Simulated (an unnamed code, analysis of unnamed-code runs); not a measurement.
# Charge state 0 of N_C in SiC (F-43m), part 2 of 2

How does the lattice of SiC (F-43m) respond to N_C at charge 0, and which states lie at the filling edge? The model is a cell of 54 host atoms with 1 C taken out and 1 N put in.

unnamed code; plane-wave PAW DFT, PBE; relaxation and single points of a defect supercell.

So far: The structure; Geometry, PBE.

**3. Single point on the relaxed structure**

Level of this step: plane-wave PAW DFT, PBE; single point of a neutral defect supercell on the structure relaxed with PBE; PAW set soft_1 (unnamed code).

Defect states can disperse in a cell of this size, so the energy is taken again at a 2×2×2 shifted mesh, on the relaxed structure. This run also reports how far each state near the gap is spread, and the spin density at the nuclei.

The sampling is now a 2×2×2 shifted mesh.

q0_M1.point/input.yaml

```yaml
crystal:
  checkpoint: "../q0_M1.relax_smeared.run"
  host: checkpoint
basis:
  ecutwfc: 420
  xc_grid: 2
hamiltonian:
  xc: pbe
  pseudopotentials: { kind: paw, paw: { folder: soft_1 } }
kpoints:
  mp_grid: { grid: [2, 2, 2], shift: [0.5, 0.5, 0.5] }
magnetization:
  spin_polarized: true
  initial_magnetization: 1
  spin_locking: { lock_magnetization: hard }
scf:
  occupations: { method: fermi_dirac, width: 0.01 }
  max_iter: 80
output:
  forces: true
  eigenvalues: true
  charged_corrections:
    epsilon: 7.06
    static_epsilon: 10.43
    defect_position: [0.416667, 0.416667, 0.416667]
  eigenstates: { localisation: true }
  populations: true
  efg: {}
  band_densities: [{ bands: [v1, v1] }, { bands: [c1, c1] }]
  write_density: true
  write_potential: true
  volumetric_format: npy
checkpoint:
  read: "../q0_M1.relax_smeared.run"
  write: "../q0_M1.point.run"
  compress: false
  write_wavefunctions: false
  write_every: 100000
```

Started as:

```sh
dft run input.yaml --threads 4 --pin off --max-ram 7536MiB --backend cpu --events-out ev --progress --plain --runs-dir out
```

Numbers of over 12 decimals in the logs are rounded to 6 here.

The program printed:

```text
[...]
crystal.checkpoint: the structure is that of <dir>, a `relax` run, at its step 5: its result, under pbe at a charge of 0 e; 54 atoms read, 0 with a starting moment; crystal.structure_sha256 for this input is
[...]
Crystal: 54 atoms, lattice volume = 566.950 Å³
Basis set: ecut = 420 eV, 11017 PW (Γ), exchange–correlation on 128×128×128 points (8 copies of the dense FFT grid, shifted against one another)
Bands: 163, of which v1, the nominal top of the filled ones, is band 109 counted from 1 (108 counted from 0)
Symmetry: 1 space group operations
[...]
k-points: 4 of 8 (time reversal used)
[...]
Starting moments: Σ|m| = 1 μB on 54 of 54 sites; this step starts from the density that it was given
[...]
SCF iter   9: F=-24086.873183 eV  HF=-24086.873183 eV  |F-HF|=2.15e-10  |Δ(HF+E_count)|=   3.18e-9  Δρ=1.67e-7 (↑1.57e-7 ↓1.67e-7)  dr2=5.56e-10  dr2_m=1.60e-11  M=1.000 μB ∫|m|=1.040 μB  ethr=1.09e-11  ⟨swp⟩=8.1  Hψ=6246  notcnv=0
SCF 1 converged in 9 iterations: F = -24086.873183 eV  dr2 = 5.56e-10
[...]
SCF converged after 9 iterations
Stability checked in part: among states of this total moment the steps that led to this state did not find it unstable. No probe was made; neither looks for a lower state of another moment (fixed_total_moment; see scf.lower_state_search)
Magnetization: 1.0000 μB (109.0000 up, 108.0000 down)
Absolute magnetization: 1.0447 μB (∫|ρ↑−ρ↓|, with the PAW one-centre terms)
[...]
Per-site moments (μB) at R_I (Å): [(0.00318575, 0.780555), (0.00255935, 0.781008), (0.0044875, 0.781056), [... 51 left out ...]
Free energy (F): -24086.873183 eV
[...]
Internal energy: -24086.873183 eV  (E = F + TS)
E sigma→0 (E₀):  -24086.873183 eV
Entropy (-TS):   -0.000000 eV (-0.000 meV/atom)
Fermi energy:    11.264662 (↑ 11.548529, ↓ 10.144708) eV
[...]
--- Forces (eV/Å), atoms counted from 1 ---
  atom   1  Si     0.13048360     0.13647300     0.14196706
  atom   2  C      0.00514316     0.00474477     0.00455870
  [... 7 atoms left out ...]
  atom  10  C      0.10415597     0.01916579     0.02361982
  [... 5 atoms left out ...]
  atom  16  C     -0.01608159     0.03669021    -0.07178058
  [... 9 atoms left out ...]
  atom  26  C      0.02277950     0.02167127     0.10765162
  atom  27  Si     0.06121685     0.07134879     0.06805925
  atom  28  N     -0.00067594     0.00012406    -0.00047821
  atom  29  Si    -0.09417305    -0.09815707     0.04782381
  [... 2 atoms left out ...]
  atom  32  C     -0.07285522     0.03693893    -0.01771882
  atom  33  Si    -0.08898551     0.04099220    -0.09235944
  atom  34  C     -0.00569965     0.11211577    -0.00732402
  [... 10 atoms left out ...]
  atom  45  Si     0.04101451    -0.10047333    -0.09840929
  [... 9 atoms left out ...]
  max |Σ_I F_I| component: 6.71e-7 eV/Å
--- PAW observables at the nuclei: V_zz in 10²¹ V/m², potentials from the cell's mean, atoms counted from 1 ---
  [... 18 lines on atoms farther from the defect left out ...]
  atom  10  C  V_zz =    +0.333797   η = 0.5221   by run symmetry: allowed
            electrostatic potential = -418.277768 V   contact ρ = 867.855108 e/Å³   contact ρ_s (e/Å³): all electrons +0.107466, valence +0.102640
  [... 10 lines on atoms farther from the defect left out ...]
  atom  16  C  V_zz =    +0.309496   η = 0.4847   by run symmetry: allowed
[...]
atom  26  C  V_zz =    +0.332417   η = 0.5453   by run symmetry: allowed
[...]
atom  27  Si V_zz =    +5.424305   η = 0.0030   by run symmetry: allowed
[...]
atom  28  N  V_zz =    +0.035863   η = 0.1160   by run symmetry: allowed
[...]
atom  29  Si V_zz =    +5.371024   η = 0.0118   by run symmetry: allowed
[...]
atom  32  C  V_zz =    +0.308651   η = 0.5048   by run symmetry: allowed
[...]
atom  33  Si V_zz =    +5.355800   η = 0.0117   by run symmetry: allowed
[...]
atom  34  C  V_zz =    +0.329580   η = 0.5314   by run symmetry: allowed
[...]
atom  45  Si V_zz =    +5.365692   η = 0.0091   by run symmetry: allowed
[...]
--- Band table (eV; the first three rows and the last of 8) ---
[...]
[... further k-points left out ...]
--- Löwdin populations: 54 sites ---
  site symbol       q [e]    m [muB]
     0     Si      3.0112     0.0185
     1      C      4.9217     0.0097
  [... 7 atoms left out ...]
     9      C      4.9201     0.0053
  [... 5 atoms left out ...]
    15      C      4.9186     0.0031
  [... 9 atoms left out ...]
    25      C      4.9201     0.0052
    26     Si      2.9617     0.0403
    27      N      5.7778     0.0296
    28     Si      2.9642     0.0437
  [... 2 atoms left out ...]
    31      C      4.9186     0.0031
    32     Si      2.9641     0.0436
    33      C      4.9208     0.0062
  [... 10 atoms left out ...]
    44     Si      2.9640     0.0437
  [... 9 atoms left out ...]
  spilling = 0.009984 (of n_electrons = 217.000000)
--- Band densities, each state counted as filled ---
  window                                       electrons  max residual (eV)  cut levels
  bands: [v1, v1]                    1.000000 + 1.000000             2.7e-4           0
  bands: [c1, c1]                    1.000000 + 1.000000             3.0e-4           0
```

Elapsed: 72 s, on 4 threads of Arm Neoverse V1, shared host; peak memory 2.1 GiB; 4.6 min of CPU time.

Under PBE at a 2×2×2 shifted mesh the largest force component on this structure is 0.28 eV/Å, so it isn't at rest in these settings.

States next to the filling edge at the first k-point, on the run's own zero (eigenstates.tsv). The participation number counts the atoms that a state is spread over, of 54; bands count from 0.

```tsv
spin	band	energy (eV)	occupation	participation	largest share on	share
down	102	8.481	1.00	38.0	C16	0.04
down	103	8.558	1.00	35.2	C2	0.05
down	104	8.654	1.00	40.7	C6	0.04
down	105	8.654	1.00	40.7	C14	0.04
down	106	9.165	1.00	36.5	C4	0.04
down	107	9.165	1.00	36.5	C50	0.04
down	108	11.539	0.00	41.7	Si45	0.05
down	109	11.804	0.00	50.0	Si29	0.03
down	110	11.806	0.00	50.0	Si45	0.03
down	111	12.341	0.00	46.5	Si29	0.04
down	112	12.506	0.00	51.3	Si29	0.03
up	103	8.546	1.00	35.1	C2	0.05
up	104	8.648	1.00	40.7	C6	0.04
up	105	8.648	1.00	40.7	C14	0.04
up	106	9.159	1.00	36.5	C4	0.04
up	107	9.159	1.00	36.5	C50	0.04
up	108	11.401	1.00	41.4	Si45	0.05
up	109	11.702	0.00	50.0	Si29	0.03
up	110	11.704	0.00	50.0	Si45	0.03
up	111	12.238	0.00	46.6	Si29	0.04
up	112	12.416	0.00	51.0	Si29	0.03
up	113	12.418	0.00	51.0	Si45	0.03
```

Valence electrons by atom (Löwdin), nearest atoms first, with the excess over far atoms of the same element, which can also hold differences between inequivalent host sites (the log counts sites from 0):

```tsv
atom	distance from the centre (Å)	electrons	excess
N28	0.01	5.778	-
Si33	1.93	2.964	-0.048
Si27	1.94	2.962	-0.050
Si45	1.94	2.964	-0.048
Si29	1.94	2.964	-0.048
C32	3.08	4.919	-0.002
C16	3.08	4.919	-0.002
C34	3.08	4.921	0.001
```

The atoms' spheres hold 0.15 of the 1 μB, none over 0.02 μB.

Isotropic hyperfine couplings from the contact spin densities (Fermi contact term with core polarisation, no dipolar part), the largest:

```tsv
atom	isotope	distance from the centre (Å)	contact spin density (e/Å³)	A (MHz)
N28	14N	0.01	0.819	39.2
C54	13C	5.36	0.139	23.1
C2	13C	5.36	0.135	22.5
C42	13C	4.38	0.109	18.2
C38	13C	4.38	0.109	18.2
C34	13C	3.08	0.109	18.1
C50	13C	4.37	0.109	18.1
C6	13C	4.38	0.109	18.1
C30	13C	3.09	0.109	18.1
C14	13C	4.37	0.109	18.1
```

Spin density in the ac plane at fractional y = 0.417, through the centre, with atoms of C and N within 0.45 Å of it.

Values in units of 1e-2 e/Å³, 13 rows by 16 columns, each cell a mean:
```
 0.3  0.0  0.0  0.1  0.2  0.3  0.2  0.1  0.0  0.2  0.4  0.1  0.0  0.1  0.3  0.5
 0.1  0.0  0.1  0.1  0.1  0.1  0.2  0.1  0.1  0.1  0.1  0.0  0.0  0.1  0.1  0.2
 0.0  0.1  0.1  0.1  0.1  0.0  0.3  0.2  0.0  0.0  0.0  0.0  0.1  0.1  0.0  0.0
 0.0 -0.1 -0.1  0.0  0.1  0.0 -0.1 -0.1  0.0  0.1  0.0  0.0  0.0  0.0  0.0  0.1
 0.3  0.0  0.0  0.2  0.4  0.3  0.1  0.0  0.0  0.3  0.4  0.1  0.0  0.0  0.1  0.4
 0.2  0.0  0.1  0.2  0.3  0.2  0.1  0.1  0.1  0.1  0.2  0.1  0.0  0.0  0.1  0.2
 0.0  0.0  0.0  0.1  0.1  0.1  0.5  0.2  0.1  0.1  0.0 -0.1  0.1  0.1  0.1  0.0
 0.3  0.1 -0.1  0.1  0.1  0.2  1.5  1.2  0.1  0.1  0.0 -0.1  0.2  0.3  0.1  0.2
 0.2  0.0 -0.1  0.0  0.3  0.2  0.2  0.3  0.1  0.3  0.3  0.0  0.0  0.1  0.1  0.3
 0.1  0.0  0.0  0.1  0.2  0.2  0.1  0.1  0.1  0.4  0.4  0.1  0.1  0.1  0.1  0.2
 0.0  0.0  0.0  0.1  0.1  0.0  0.0  0.1  0.1  0.1  0.1 -0.1  0.1  0.1  0.1  0.0
 0.0  0.1  0.0  0.0  0.0  0.0  0.0  0.0  0.0  0.0  0.0 -0.2  0.0  0.0  0.0  0.0
 0.1  0.0  0.0  0.1  0.1  0.2  0.3  0.1  0.0  0.2  0.2  0.0  0.0  0.1  0.2  0.2
```
Columns run along a (9.3 Å), rows up along c (9.3 Å). Atoms in or near the plane, at fractional coordinates: C at (0.08, 0.08), C at (0.08, 0.42), C at (0.08, 0.75), C at (0.42, 0.08), N at (0.42, 0.42), C at (0.42, 0.75), C at (0.75, 0.08), C at (0.75, 0.42), C at (0.75, 0.75).

Electrostatic potential energy in the ac plane at fractional y = 0.417, through the centre, with atoms of C and N within 0.45 Å of it. With pseudopotentials it is smooth inside the atoms' cores, unlike the true potential.

Ten even steps from '_' (-46 eV) to '@' (12 eV), each cell a mean:
```
==##@@@@@@@@##====++%%@@@@@@%%**====**%%@@@@@@%%++--
++##%%@@@@@@%%##++++##@@@@@@@@%%**++**%%@@@@@@@@##++
%%%%@@@@@@@@@@@@%%%%%%@@@@@@@@@@%%%%%%%%@@@@@@@@@@%%
%%##%%@@@@@@@@@@@@%%%%@@@@@@@@@@@@%%##%%@@@@@@@@@@@@
**::--##@@@@@@@@%%==::++%%@@@@@@@@##--::**@@@@@@@@@@
**..__::##@@@@@@%%==____==%%@@@@@@##::__..**@@@@@@@@
%%==....**%%########::__::##%%####%%**..__==%%%%####
**##**++##%%**==++####++**%%%%++==**####++**%%##++++
==##%%@@@@@@##====++%%@@@@@@%%**====**%%@@@@@@%%++--
++##%%@@@@@@%%##++**%%@@@@@@@@%%**++**%%@@@@@@@@##++
##%%@@@@@@@@@@@@%%%%%%@@@@@@@@@@%%%%%%%%@@@@@@@@@@%%
%%##%%@@@@@@@@@@@@####@@@@@@@@@@@@%%##%%@@@@@@@@@@@@
**::--##@@@@@@@@%%==::++%%@@@@@@@@##----**@@@@@@@@@@
**..__::##@@@@@@%%==____==%%@@@@@@##::__..**@@@@@@@@
%%==....**%%####%%##--__--##%%####%%++..__==%%%%####
##%%**++##%%**++++####++**%%%%**++**####++**%%##++++
++##@@@@@@@@##====++%%@@@@@@%%**====**%%@@@@@@%%++==
++##%%@@@@@@%%**++++%%@@@@@@@@%%**++**%%@@@@@@@@##++
##%%@@@@@@@@@@@@%%##%%@@@@@@@@@@%%%%##%%@@@@@@@@@@%%
%%##%%@@@@@@@@@@%%####@@@@@@@@@@@@%%##%%@@@@@@@@@@@@
**::--##@@@@@@@@%%==::==%%@@@@@@@@##--::**@@@@@@@@@@
**..__::%%@@@@@@%%==____==%%@@@@@@##::__..**@@@@@@@@
%%==__..**%%####%%##::__::##%%####%%**..__==%%%%####
**%%**++##%%**==++##%%****%%%%++==**####++##%%##++++
```
Columns run along a (9.3 Å; values clipped at the 3rd and 97th percentile), rows up along c (9.3 Å). Atoms in or near the plane, at fractional coordinates: C at (0.08, 0.08), C at (0.08, 0.42), C at (0.08, 0.75), C at (0.42, 0.08), N at (0.42, 0.42), C at (0.42, 0.75), C at (0.75, 0.08), C at (0.75, 0.42), C at (0.75, 0.75).

Valence density in the ac plane at fractional y = 0.417, through the centre, with atoms of C and N within 0.45 Å of it. It is the smooth field of the valence electrons, not physical close to the nuclei.

Values in e/Å³, 13 rows by 16 columns, each cell a mean:
```
0.4 0.4 0.3 0.3 0.3 0.3 0.4 0.3 0.3 0.3 0.3 0.4 0.4 0.3 0.3 0.3
0.7 0.4 0.2 0.1 0.3 0.6 0.5 0.2 0.1 0.2 0.5 0.7 0.3 0.1 0.1 0.4
1.2 1.4 0.6 0.2 0.3 0.9 1.5 0.9 0.3 0.2 0.6 1.4 1.2 0.4 0.2 0.4
1.0 1.5 1.4 0.6 0.4 0.7 1.5 1.5 0.8 0.4 0.5 1.3 1.6 1.1 0.4 0.4
0.4 0.6 0.6 0.5 0.3 0.4 0.6 0.6 0.5 0.4 0.3 0.5 0.6 0.6 0.4 0.3
0.5 0.3 0.1 0.1 0.3 0.4 0.4 0.2 0.1 0.2 0.4 0.5 0.2 0.1 0.2 0.4
1.1 1.1 0.4 0.1 0.2 1.0 1.7 0.7 0.1 0.2 0.6 1.2 0.8 0.2 0.1 0.4
1.2 1.6 1.2 0.5 0.3 1.0 3.0 2.6 0.7 0.3 0.6 1.5 1.6 0.9 0.3 0.4
0.5 0.9 0.9 0.6 0.3 0.4 0.9 1.3 0.7 0.4 0.4 0.7 1.0 0.8 0.5 0.3
0.4 0.3 0.2 0.2 0.3 0.4 0.3 0.2 0.2 0.3 0.4 0.4 0.3 0.2 0.2 0.3
0.9 0.7 0.2 0.1 0.3 0.8 0.9 0.3 0.1 0.2 0.6 0.9 0.5 0.1 0.1 0.4
1.3 1.6 0.9 0.3 0.3 0.9 1.6 1.2 0.4 0.2 0.6 1.5 1.5 0.6 0.2 0.4
0.8 1.3 1.2 0.6 0.4 0.6 1.1 1.3 0.8 0.4 0.4 1.0 1.3 1.0 0.5 0.4
```
Columns run along a (9.3 Å), rows up along c (9.3 Å). Atoms in or near the plane, at fractional coordinates: C at (0.08, 0.08), C at (0.08, 0.42), C at (0.08, 0.75), C at (0.42, 0.08), N at (0.42, 0.42), C at (0.42, 0.75), C at (0.75, 0.08), C at (0.75, 0.42), C at (0.75, 0.75).

From the caveats of place-levels on the PBE run of this state at a 2×2×2 shifted mesh, each cut to its opening words:

- charge 0 (1 μB): a band-filling correction moves a carrier to the host's band edge, which changes its energy by -0.221 eV
- charge 0 (1 μB): its alignment with the host at atomic sites is doubtful: the mean over the far sites moves by -0.1613 eV from their farther parts to their nearer, more than [...]
- charge 0 (1 μB): its displacements don't fall off away from the defect: farther atoms stand 0.012 Å off the host's places
- charge 0 (1 μB): its moments are held at its close (magnetization.spin_locking), by a field of 0.137 eV a Bohr magneton, and its energy and levels are of the state that this [...]

**4. Results**

```json
{"charge": "0", "total moment": "1.00 μB, locked in the input", "energy gained in the first finished relaxation of this state as set up": "1.80 eV, from the randomly displaced start", "largest displacement from the ideal sites": "0.04 Å", "neighbours of N28": "Si 1.93, Si 1.93, Si 1.93, Si 1.93, C 3.09, C 3.09, C 3.09, C 3.09, C 3.09, C 3.09, C 3.09, C 3.09, C 3.09, C 3.09 Å", "move of N28 off its site": "0.00 Å", "states at the filling edge": "highest filled above lowest empty"}
```

What this shows: At charge 0 the cell relaxes by 1.80 eV from its start (a figure that depends in part on that start) in its first finished relaxation; after the last one (PBE) atoms stand up to 0.04 Å from the ideal sites. place-levels (PBE) holds charge 0 at 1 μB, and puts (+1/0) at 1.46 eV (with band filling) above the valence top, with a gap of 1.37 eV. The energy fell by 1.796 eV from the randomly displaced start; against the sites as typed, Si29 ends farthest off, by 0.04 Å, once the mean shift is taken out. Under PBE at a 2×2×2 shifted mesh, the highest filled level lies above the lowest empty one, over k-points or spin channels, under a smearing of 0.01 eV. Under PBE at a 2×2×2 shifted mesh, the place-levels run that reads this state adds a band-filling term of -0.22 eV, which it does where it finds carriers beyond a band edge of the host. Under PBE the spin or a carrier reads as spread out; as far as it is, those hyperfine couplings shrink as the cell grows and aren't those of a centre alone. Limits: PBE makes the gap too small and tends to spread out bound carriers; force components of up to 0.28 eV/Å remain in a run at the final settings.

[Logs are printed without paths, hosts, clocks, repeated set-up lines and the standing remarks that a program may print on its own settings, such as how far it seeks lower states.]

[Hosts, paths, dates, database ids (printed as entryN), source tags and the programs' standing remarks are cut or masked in the printed files.]

[A defect's name tells the site on which it was built; relaxed atoms can leave that site.]

[For some hosts the program warned that the k-mesh of the response run may be too coarse for force constants and the static dielectric constant; such warnings are not shown here.]
